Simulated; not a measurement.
# Levels of theory for the phonons of AlIr (Pm-3m), part 2 of 3

Wanted: the same phonon run on AlIr (Pm-3m) at several levels of theory.

DFT PBEsol, scalar-relativistic, plane waves, PAW (the session's first sound run).

So far. Step 3 (Tight relaxation): The forces vanish by symmetry and the pressure is 0.000 GPa, within the tolerances set. The cell now holds 13.35 Å³/atom.

## (4) Phonons at this level, cutoff 420 eV, task phonons by linear response

Phonons at the base level, against which the other rungs are read.

File input.yaml:

```yaml
crystal:
  lattice:
    - [2.9888042097, 0.0, 0.0]
    - [0.0, 2.9888042097, 0.0]
    - [0.0, 0.0, 2.9888042097]
  atoms:
    - { symbol: Al, position: [0.0, 0.0, 0.0] }
    - { symbol: Ir, position: [0.5, 0.5, 0.5] }
kpoints:
  mp_grid: { grid: [16, 16, 16] }
hamiltonian:
  xc: pbesol
scf:
  occupations: { method: methfessel_paxton, width: 0.2 }
output:
  eigenvalues: true
phonons:
  method: dfpt
  qmesh: [2, 2, 2]
  temperatures: { t_max: 1000, t_step: 50 }
  qpath:
    path:
      - [[0.0, 0.0, 0.0], [0.0, 0.5, 0.0], [0.5, 0.5, 0.0], [0.0, 0.0, 0.0], [0.5, 0.5, 0.5], [0.0, 0.5, 0.0]]
      - [[0.5, 0.5, 0.5], [0.5, 0.5, 0.0]]
    npoints: 10
```

Command:

```sh
> dft run input.yaml --threads 4 --pin off --max-ram 7168MiB --backend cpu --events-out ev --progress --plain --runs-dir out
```

Numbers of over 12 decimals in the logs are rounded to 6 here.

Log:

```text
[...]
Crystal: 2 atoms, lattice volume = 26.699 Å³
Basis set: ecut = 420 eV, 485 PW (Γ), exchange–correlation on 40×40×40 points (8 copies of the dense FFT grid, shifted against one another)
Bands: 14, of which v1, the nominal top of the filled ones, is band 10 counted from 1 (9 counted from 0)
Symmetry: 48 space group operations
k-points: 165 of 4096
[...]
SCF iter   1: F=—  HF=-12325.434758 eV  |F-HF|=—  |Δ(HF+E_count)|=         —  Δρ=3.52e-3  dr2=1.65e-3  ethr=1.77e-3  ⟨swp⟩=4.2  Hψ=10697  notcnv=0
[...]
SCF iter   7: F=-12325.434689 eV  HF=-12325.434689 eV  |F-HF|=3.64e-12  |Δ(HF+E_count)|=  1.09e-11  S|Δr|=    0.00e0  Δρ=9.49e-8  dr2=6.59e-13  ethr=1.00e-12  ⟨swp⟩=5.0  Hψ=8613  notcnv=0
SCF 1 converged in 7 iterations: F = -12325.434689 eV  dr2 = 6.59e-13
[...]
SCF iter   2: F=-12325.434689 eV  HF=-12325.434689 eV  |F-HF|=1.82e-12  |Δ(HF+E_count)|=   1.42e-9  S|Δr|=    0.00e0  Δρ=1.22e-7  dr2=4.75e-12  ethr=1.00e-12  ⟨swp⟩=2.8  Hψ=9448  notcnv=0
SCF 2 converged in 2 iterations: F = -12325.434689 eV  dr2 = 4.75e-12
phonons: the bands overlap, so this run is a metal and interpolates without the dipole-dipole term. If the crystal is really an insulator or semiconductor, its LO-TO splitting is missing
NSCF: frozen V_eff on 165 k-points
[...]
DFPT response loops at q = (0, 0, 0) (fractional): preconditioner auto → Kerker (q_TF=auto, 2.600 Å⁻¹) (partly filled bands, converged f_vac=0.000); β = 1.00, the filter's whole step (`scf.mixing.beta` (0.50) is not read by the response loops under this deck's `scf.mixing.preconditioner`; to damp them name `kerker` or `kerker_dos`, under which they read `scf.mixing.beta`, and type it under 1.00, their step now; both keys bind the ground state too); Broyden in place of MSR1
[...]
SCF converged after 7 iterations
[...]
Free energy (F): -12325.434689 eV
[...]
Internal energy: -12325.438394 eV  (E = F + TS)
E sigma→0 (E₀):  -12325.435615 eV
Entropy (-TS):   0.003704 eV (1.852 meV/atom)
Fermi energy:    19.016896 eV
[...]
--- Band table (eV; the first three rows and the last of 165) ---
  k-point 0: bands = [... 6 lower, 13.0605, 17.1672, 17.1672, 17.1672, 23.2058, 23.2058, 23.2058, 28.8327]
  k-point 1: bands = [... 6 lower, 13.0938, 17.0607, 17.0607, 17.1776, 22.8031, 23.3699, 23.3699, 28.6130]
  k-point 2: bands = [... 6 lower, 13.1778, 16.7812, 16.7812, 17.2076, 21.8924, 23.8218, 23.8218, 28.0416]
  k-point 164: bands = [... 6 lower, 12.1545, 18.8249, 18.8249, 20.0018, 20.9509, 20.9509, 20.9509, 25.5284]
--- Phonons (Γ-DFPT): 2 representative perturbations + reference (Σ response iterations 6) ---
  ASR residual: 1.057e-4 → 0.000e0 eV/Å²; symmetrization residual: 3.207e-6 eV/Å²
  ASR residual per site (eV/Å²): 1.06e-4 5.05e-5
  Γ frequencies (cm⁻¹): 0.00 0.00 0.00 292.37 292.37 292.37
--- Phonons (arbitrary-q DFPT): 4 irreducible q on the 2×2×2 mesh ---
  q = [0.0000, 0.0000, 0.0000] (star 1, of the zone-centre solve; hermiticity 8.62e-7, symmetrization 8.29e-13): -0.00 0.00 0.00 292.37 292.37 292.37
  q = [0.0000, 0.0000, -0.5000] (star 3, 4 solved perturbations in 2268 linear systems a pass and spin channel, the states on 729 of 4096 k-point pairs; hermiticity 1.88e-8, symmetrization 9.42e-9): 110.90 110.90 176.72 300.81 300.81 440.26
[...]
q = [-0.5000, -0.5000, -0.5000] (star 1, 2 solved perturbations on 405 of 4096 k-point pairs; hermiticity 7.83e-10, symmetrization 3.91e-10): 164.00 164.00 164.00 348.99 348.99 348.99
  sum rule: each row above includes the acoustic sum rule's correction from the zone centre's row sums; it moved no ω² by more than (1.03 cm⁻¹)²
  mesh force constants: q→R imaginary residual 1.70e-17; ASR residual 1.057e-4 → 0.000e0 eV/Å²; symmetrization residual 9.770e-15 eV/Å²
  interpolated dispersion: 62 rows × 6 modes
  density of states and harmonic sums: on the 22×22×22 q-mesh, interpolated from the force constants of a 2×2×2 supercell (no non-analytic term)
  largest difference from the sums on the solved wave vectors: F 6.77e-2 eV, S 1.00e-4 and C_V 3.23e-5 eV/K
  zero-point energy: 0.085934 eV/cell   skipped modes (ω ≤ 0): 3   left out of the sums: 4.70e-5 of the cell's modes: C_V's classical limit lies that fraction below 3 k_B per atom; for a crystal, a wire or a layer, F and S can be off by more, and a phonons.interpolated_qmesh denser along its periods is the remedy for the sampling
```

Wall time 40 s (4 threads of Arm Neoverse V2, shared host); peak memory 0.94 GiB; 2.5 min of CPU time.

This step gave:

| Quantity | Value |
| --- | --- |
| sum-rule residual before enforcement | 1.06e-4 eV/Å² |
| lowest frequency on the path | 0 cm⁻¹ |
| point group | m-3m |
| highest frequency on the path or at a solved wavevector | 440.3 cm⁻¹ |
| mean frequency | 231 cm⁻¹ |
| highest optical mode at the zone centre (no LO-TO term) | 292.4 cm⁻¹ |
| lowest optical zone-centre mode | 292.4 cm⁻¹ |
| lowest mode on the q mesh (acoustic modes at Γ apart) | 110.9 cm⁻¹ |
| edges of the widest gap between branches, on path and mesh | 176.7, 274.9 cm⁻¹ |

Patterns of degenerate modes are one choice out of their space. The modes at Γ (shares of kinetic energy by element, %):

```csv
mode,frequency (cm⁻¹),symmetry,Al %,Ir %
1,0.0,acoustic,12,88
2,0.0,acoustic,12,88
3,0.0,acoustic,12,88
4,292.4,T1u,88,12
5,292.4,T1u,88,12
6,292.4,T1u,88,12
```

Displacements in mode 4 (292.4 cm⁻¹), the largest set to 1:
```
Al1  0.00  0.12  1.00
Ir2  0.00 -0.02 -0.14
```

Interpolated from a 2×2×2 q mesh, rough between the solved points. Phonon branches along the path, in cm⁻¹:

```csv
point,branch 1,branch 2,branch 3,branch 4,branch 5,branch 6
Γ,0,0,0,292,292,292
halfway,79,79,132,296,296,371
X,111,111,177,301,301,440
halfway,118,133,156,288,325,393
M,124,138,138,275,345,345
halfway,100,112,145,292,342,354
Γ,0,0,0,292,292,292
halfway,128,128,139,331,336,336
R,164,164,164,349,349,349
halfway,130,146,152,314,325,370
X,111,111,177,301,301,440
jump to R,164,164,164,349,349,349
halfway,145,152,152,314,347,347
M,124,138,138,275,345,345
```

The phonon branches as a text plot (rows in cm⁻¹):

```
    431 |      ***                                     ***
    413 |     *   **                                  *
    394 |    *                                       *
    376 |   *       *                               *
    358 |            **  *****                ******      *
    339 |           ***********        *******  ****      *******
    321 |  *       *           *     ***           ***      **
    303 |**********           **** **                *****
    284 |**        **** ******   **                           ***
    266 |              *
    248 |
    229 |
    211 |
    193 |
    174 |      ****                                    ***
    156 |    **    **     ***              ************   ****
    138 |   *       *******  **        *****       ***       ****
    119 |       ************** *     ****            *****     **
    101 |     **           ****     *
     83 |  ***                ***    **
     64 | *                    *    *
     46 |  *                    ** *
     28 |**                      * *
      9 |*                        *
         Γ      X      M          Γ            R        X|R     M
```

Acoustic zeros apart, the lowest mode solved is real, 111 cm⁻¹.

## (5) Relaxation at the next level, cutoff 420 eV, level LDA, PAW

LDA is the simplest rung. It overbinds, so a smaller cell is to be expected. The cell is relaxed at this level first, starting from the base cell; the level goes from PBEsol, PAW to LDA, PAW.

This step: DFT LDA, scalar-relativistic, plane waves, PAW.

input.yaml, the sections that differ from step 4:

```yaml
hamiltonian:
  xc: lda
output:
  forces: true
  stress: true
  eigenvalues: true
relax:
  adjacent_minimum: "off"
  f_tol: 0.001
  max_steps: 60
  cell: { stress_tol: 0.01 }
# crystal, kpoints, scf: as in step 4
# phonons: removed
```

Log:

```text
[...]
Crystal: 2 atoms, lattice volume = 26.699 Å³
Basis set: ecut = 420 eV, 485 PW (Γ)
Bands: 14, of which v1, the nominal top of the filled ones, is band 10 counted from 1 (9 counted from 0)
Symmetry: 48 space group operations
[...]
k-points: 165 of 4096
[...]
k-point 164: bands = [... 6 lower, 12.3046, 19.1177, 19.1177, 20.2686, 21.2755, 21.2755, 21.2755, 25.9531]
--- Relaxed structure (4 steps of the walk, 4 accepted, 1 SCFs on fresh bases) ---
[...]
cell:  # Å, volume = 26.1661 Å³
    - [2.968792, 0, 0]
    - [0, 2.968792, 0.0]
    - [0, 0.0, 2.968792]
  atoms:
    - { symbol: Al, position: [0, 0, 0] }
    - { symbol: Ir, position: [0.500000, 0.500000, 0.500000] }
[key lines of the parts left out:]
SCF converged after 5 iterations
Free energy (F): -12178.175760 eV
Fermi energy:    19.316609 eV
P = ⅓ Tr σ = -0.0042 GPa (-0.042 kbar)
```

The job ended after 3.5 s (4 threads; peak memory 0.36 GiB; 12 s of CPU time).

The steps of the relaxation:

```csv
step,energy less that of the first step (eV),largest force component (eV/Å),pressure (GPa),volume (Å³)
1,0.0000,0.0000,-5.00,26.70
2,-0.0069,0.0000,2.44,25.93
3,-0.0086,0.0000,-0.09,26.17
4,-0.0087,0.0000,0.00,26.17
5*,-0.0085,0.0000,0.00,26.17
```

Relaxation steps marked * repeat the geometry before them on a plane-wave basis chosen anew for their cell, so energy and pressure can jump there.

The run keeps the 48 symmetry operations that it works with, so distortions that break them were not tested.

```csv
"conventional cell, symmetrised",before,after,change
a (Å),2.989,2.969,-0.7 %
b (Å),2.989,2.969,-0.7 %
c (Å),2.989,2.969,-0.7 %
volume (Å³/atom),13.35,13.08,-2.0 %
```

Final coordinates:

```xyz
2
Lattice="2.9688 0.0000 0.0000 0.0000 2.9688 0.0000 0.0000 0.0000 2.9688" Properties=species:S:1:pos:R:3 pbc="T T T"
Al    0.0000    0.0000    0.0000
Ir    1.4844    1.4844    1.4844
```

This step gave:

- pressure: -0.004220 GPa
- volume per atom: 13.08 Å³

The volume is 13.08 Å³/atom, -2.0 % against the base level.

The cell shrank by 2.0 % in volume.

## (6) Phonons at this level, cutoff 420 eV, task phonons by linear response (run 2)

Phonons at this level's own cell.

File input.yaml:

```yaml
crystal:
  lattice:
    - [2.9687922902, 0.0, 0.0]
    - [0.0, 2.9687922902, 0.0]
    - [0.0, 0.0, 2.9687922902]
  atoms:
    - { symbol: Al, position: [0.0, 0.0, 0.0] }
    - { symbol: Ir, position: [0.5, 0.5, 0.5] }
kpoints:
  mp_grid: { grid: [16, 16, 16] }
hamiltonian:
  xc: lda
scf:
  occupations: { method: methfessel_paxton, width: 0.2 }
output:
  eigenvalues: true
phonons:
  method: dfpt
  qmesh: [2, 2, 2]
  temperatures: { t_max: 1000, t_step: 50 }
  qpath:
    path:
      - [[0.0, 0.0, 0.0], [0.0, 0.5, 0.0], [0.5, 0.5, 0.0], [0.0, 0.0, 0.0], [0.5, 0.5, 0.5], [0.0, 0.5, 0.0]]
      - [[0.5, 0.5, 0.5], [0.5, 0.5, 0.0]]
    npoints: 10
```

Log:

```text
[...]
Crystal: 2 atoms, lattice volume = 26.166 Å³
Basis set: ecut = 420 eV, 485 PW (Γ), exchange–correlation on 40×40×40 points (8 copies of the dense FFT grid, shifted against one another)
Bands: 14, of which v1, the nominal top of the filled ones, is band 10 counted from 1 (9 counted from 0)
Symmetry: 48 space group operations
k-points: 165 of 4096
[...]
k-point 164: bands = [... 6 lower, 12.3046, 19.1177, 19.1177, 20.2686, 21.2755, 21.2755, 21.2755, 25.9531]
[...]
ASR residual: 9.750e-6 → 0.000e0 eV/Å²; symmetrization residual: 3.581e-6 eV/Å²
  ASR residual per site (eV/Å²): 1.71e-6 9.75e-6
  Γ frequencies (cm⁻¹): 0.00 0.00 0.00 294.90 294.90 294.90
--- Phonons (arbitrary-q DFPT): 4 irreducible q on the 2×2×2 mesh ---
[...]
interpolated dispersion: 62 rows × 6 modes
[...]
[key lines of the parts left out:]
SCF converged after 7 iterations
Free energy (F): -12178.175760 eV
Fermi energy:    19.316608 eV
```

Elapsed: 39 s, on 4 threads; peak memory 0.92 GiB.

The highest optical mode at the zone centre (no LO-TO term) is 294.9 cm⁻¹, +2.5 cm⁻¹ against the base run, at a volume -2.0 % from the base. Acoustic zeros apart, the lowest mode solved is real, 112 cm⁻¹.

## (7) Relaxation at the next level, cutoff 925.187 eV, level BLYP, NC

BLYP is a GGA built for molecules and tends to give solids large cells. Norm-conserving potentials are used, which need a higher cutoff. The cell is relaxed at this level first, starting from the base cell; the level goes from PBEsol, PAW to BLYP, NC, with a cutoff of 925 eV. More than one thing changes, so a shift can't be laid on one alone.

This step: DFT BLYP, scalar-relativistic, plane waves, norm-conserving pseudopotentials.

File input.yaml:

```yaml
crystal:
  lattice:
    - [2.9888042097, 0.0, 0.0]
    - [0.0, 2.9888042097, 0.0]
    - [0.0, 0.0, 2.9888042097]
  atoms:
    - { symbol: Al, position: [0.0, 0.0, 0.0] }
    - { symbol: Ir, position: [0.5, 0.5, 0.5] }
kpoints:
  mp_grid: { grid: [16, 16, 16] }
hamiltonian:
  xc: blyp
  pseudopotentials: { kind: nc }
scf:
  occupations: { method: methfessel_paxton, width: 0.2 }
output:
  forces: true
  stress: true
  eigenvalues: true
relax:
  adjacent_minimum: "off"
  f_tol: 0.001
  max_steps: 60
  cell: { stress_tol: 0.01 }
```

Log:

```text
[...]
Crystal: 2 atoms, lattice volume = 26.699 Å³
Basis set: ecut = 925.187132 eV, 1743 PW (Γ), exchange–correlation on 60×60×60 points (8 copies of the dense FFT grid, shifted against one another)
Bands: 14, of which v1, the nominal top of the filled ones, is band 10 counted from 1 (9 counted from 0)
Symmetry: 48 space group operations
[...]
k-points: 165 of 4096
[...]
k-point 164: bands = [... 6 lower, 11.9985, 18.0822, 18.0822, 18.9002, 20.4386, 20.4386, 20.4386, 24.1301]
--- Relaxed structure (5 steps of the walk, 5 accepted, 2 SCFs on fresh bases) ---
[...]
cell:  # Å, volume = 28.4288 Å³
    - [3.052012, 0, 0.0]
    - [0, 3.052012, 0]
    - [0, 0, 3.052012]
  atoms:
    - { symbol: Al, position: [0, 0, 0] }
    - { symbol: Ir, position: [0.5, 0.5, 0.5] }
[key lines of the parts left out:]
SCF converged after 5 iterations
Free energy (F): -3755.343908 eV
Fermi energy:    18.301367 eV
P = ⅓ Tr σ = 0.0000 GPa (0.000 kbar)
```

Run time: 16 s. Hardware: 4 threads; peak memory 0.43 GiB.

Step by step:

```csv
step,energy less that of the first step (eV),largest force component (eV/Å),pressure (GPa),volume (Å³)
1,0.0000,0.0000,14.76,26.70
2,-0.0654,0.0000,-4.35,29.07
3,-0.0744,0.0000,-0.50,28.49
4,-0.0745,0.0000,0.00,28.42
5*,-0.0750,0.0000,0.04,28.42
6,-0.0750,0.0000,0.00,28.43
7*,-0.0750,0.0000,0.00,28.43
```

Relaxation steps marked * repeat the geometry before them on a plane-wave basis chosen anew for their cell, so energy and pressure can jump there.

The run keeps the 48 symmetry operations that it works with, so distortions that break them were not tested.

```csv
"conventional cell, symmetrised",before,after,change
a (Å),2.989,3.052,+2.1 %
b (Å),2.989,3.052,+2.1 %
c (Å),2.989,3.052,+2.1 %
volume (Å³/atom),13.35,14.21,+6.5 %
```

Final coordinates:

```xyz
2
Lattice="3.0520 0.0000 0.0000 0.0000 3.0520 0.0000 0.0000 0.0000 3.0520" Properties=species:S:1:pos:R:3 pbc="T T T"
Al    0.0000    0.0000    0.0000
Ir    1.5260    1.5260    1.5260
```

The volume is 14.21 Å³/atom, +6.5 % against the base level.

The cell grew by 6.5 % in volume.

## (8) Phonons at this level, cutoff 925.187 eV, task phonons by linear response

Phonons at this level's own cell.

input.yaml, the sections that differ from step 7:

```yaml
crystal:
  lattice:
    - [3.0520115254, 0.0, 0.0]
    - [0.0, 3.0520115254, 0.0]
    - [0.0, 0.0, 3.0520115254]
  atoms:
    - { symbol: Al, position: [0.0, 0.0, 0.0] }
    - { symbol: Ir, position: [0.5, 0.5, 0.5] }
output:
  eigenvalues: true
phonons:
  method: dfpt
  qmesh: [2, 2, 2]
  temperatures: { t_max: 1000, t_step: 50 }
  qpath:
    path:
      - [[0.0, 0.0, 0.0], [0.0, 0.5, 0.0], [0.5, 0.5, 0.0], [0.0, 0.0, 0.0], [0.5, 0.5, 0.5], [0.0, 0.5, 0.0]]
      - [[0.5, 0.5, 0.5], [0.5, 0.5, 0.0]]
    npoints: 10
# kpoints, hamiltonian, scf: as in step 7
# relax: removed
```

Log:

```text
[...]
Crystal: 2 atoms, lattice volume = 28.429 Å³
Basis set: ecut = 925.187132 eV, 1839 PW (Γ), exchange–correlation on 64×64×64 points (8 copies of the dense FFT grid, shifted against one another)
Bands: 14, of which v1, the nominal top of the filled ones, is band 10 counted from 1 (9 counted from 0)
Symmetry: 48 space group operations
k-points: 165 of 4096
[...]
k-point 164: bands = [... 6 lower, 11.9985, 18.0822, 18.0822, 18.9002, 20.4386, 20.4386, 20.4386, 24.1301]
[...]
ASR residual: 2.810e-4 → 0.000e0 eV/Å²; symmetrization residual: 1.152e-6 eV/Å²
  ASR residual per site (eV/Å²): 1.50e-7 2.81e-4
  Γ frequencies (cm⁻¹): 0.00 0.00 0.00 240.27 240.27 240.27
--- Phonons (arbitrary-q DFPT): 4 irreducible q on the 2×2×2 mesh ---
[...]
interpolated dispersion: 62 rows × 6 modes
[...]
[key lines of the parts left out:]
SCF converged after 9 iterations
Free energy (F): -3755.343908 eV
Fermi energy:    18.301367 eV
```

It took 1.9 min on 4 threads; peak memory 2 GiB.

The highest optical mode at the zone centre (no LO-TO term) is 240.3 cm⁻¹, -52.1 cm⁻¹ against the base run, at a volume +6.5 % from the base. Acoustic zeros apart, the lowest mode solved is real, 84.6 cm⁻¹.

## (9) Relaxation at the next level, cutoff 500 eV, level r2SCAN+rVV10, PAW

The meta-GGA r2SCAN uses the kinetic energy density and often gives cells nearer experiment than a GGA. The rVV10 kernel adds long-range dispersion to the meta-GGA, which matters where layers or molecules are weakly bound. The cell is relaxed at this level first, starting from the base cell; the level goes from PBEsol, PAW to r2SCAN+rVV10, PAW, with a cutoff of 500 eV. More than one thing changes, so a shift can't be laid on one alone.

This step: DFT r2SCAN+rVV10, scalar-relativistic, plane waves, PAW.

File input.yaml:

```yaml
crystal:
  lattice:
    - [2.9888042097, 0.0, 0.0]
    - [0.0, 2.9888042097, 0.0]
    - [0.0, 0.0, 2.9888042097]
  atoms:
    - { symbol: Al, position: [0.0, 0.0, 0.0] }
    - { symbol: Ir, position: [0.5, 0.5, 0.5] }
kpoints:
  mp_grid: { grid: [16, 16, 16] }
hamiltonian:
  xc: r2scan
  dispersion: rvv10
scf:
  occupations: { method: methfessel_paxton, width: 0.2 }
output:
  forces: true
  stress: true
  eigenvalues: true
relax:
  adjacent_minimum: "off"
  f_tol: 0.001
  max_steps: 60
  cell: { stress_tol: 0.01 }
```

Log:

```text
[...]
Crystal: 2 atoms, lattice volume = 26.699 Å³
Basis set: ecut = 500 eV, 691 PW (Γ), exchange–correlation on 100×100×100 points (64 copies of the dense FFT grid, shifted against one another)
Bands: 14, of which v1, the nominal top of the filled ones, is band 10 counted from 1 (9 counted from 0)
Symmetry: 48 space group operations
[...]
k-points: 165 of 4096
[...]
k-point 164: bands = [... 6 lower, 11.7945, 18.9821, 18.9821, 20.6346, 21.0985, 21.0985, 21.0985, 26.1799]
--- Relaxed structure (3 steps of the walk, 3 accepted, 1 SCFs on fresh bases) ---
[...]
cell:  # Å, volume = 26.6212 Å³
    - [2.985906, 0, 0]
    - [0, 2.985906, 0]
    - [0, 0, 2.985906]
  atoms:
    - { symbol: Al, position: [0, 0, 0] }
    - { symbol: Ir, position: [0.5, 0.5, 0.5] }
[key lines of the parts left out:]
SCF converged after 6 iterations
Free energy (F): -12487.886826 eV
Fermi energy:    19.158442 eV
P = ⅓ Tr σ = -0.0029 GPa (-0.029 kbar)
```

Run time: 8.1 s. Hardware: 4 threads; peak memory 0.47 GiB.

Little changed from the start: no atom moved by 0.005 Å and no cell edge by 0.1 %.

The volume is 13.31 Å³/atom, -0.3 % against the base level.

(Part 2 of 3 ends here.)

[Logs are printed without paths, hosts, clocks, repeated set-up lines and the standing remarks that a program may print on its own settings, such as how far it seeks lower states.]

[Hosts, paths, dates, database ids (printed as entryN), source tags and the programs' standing remarks are cut or masked in the printed files.]
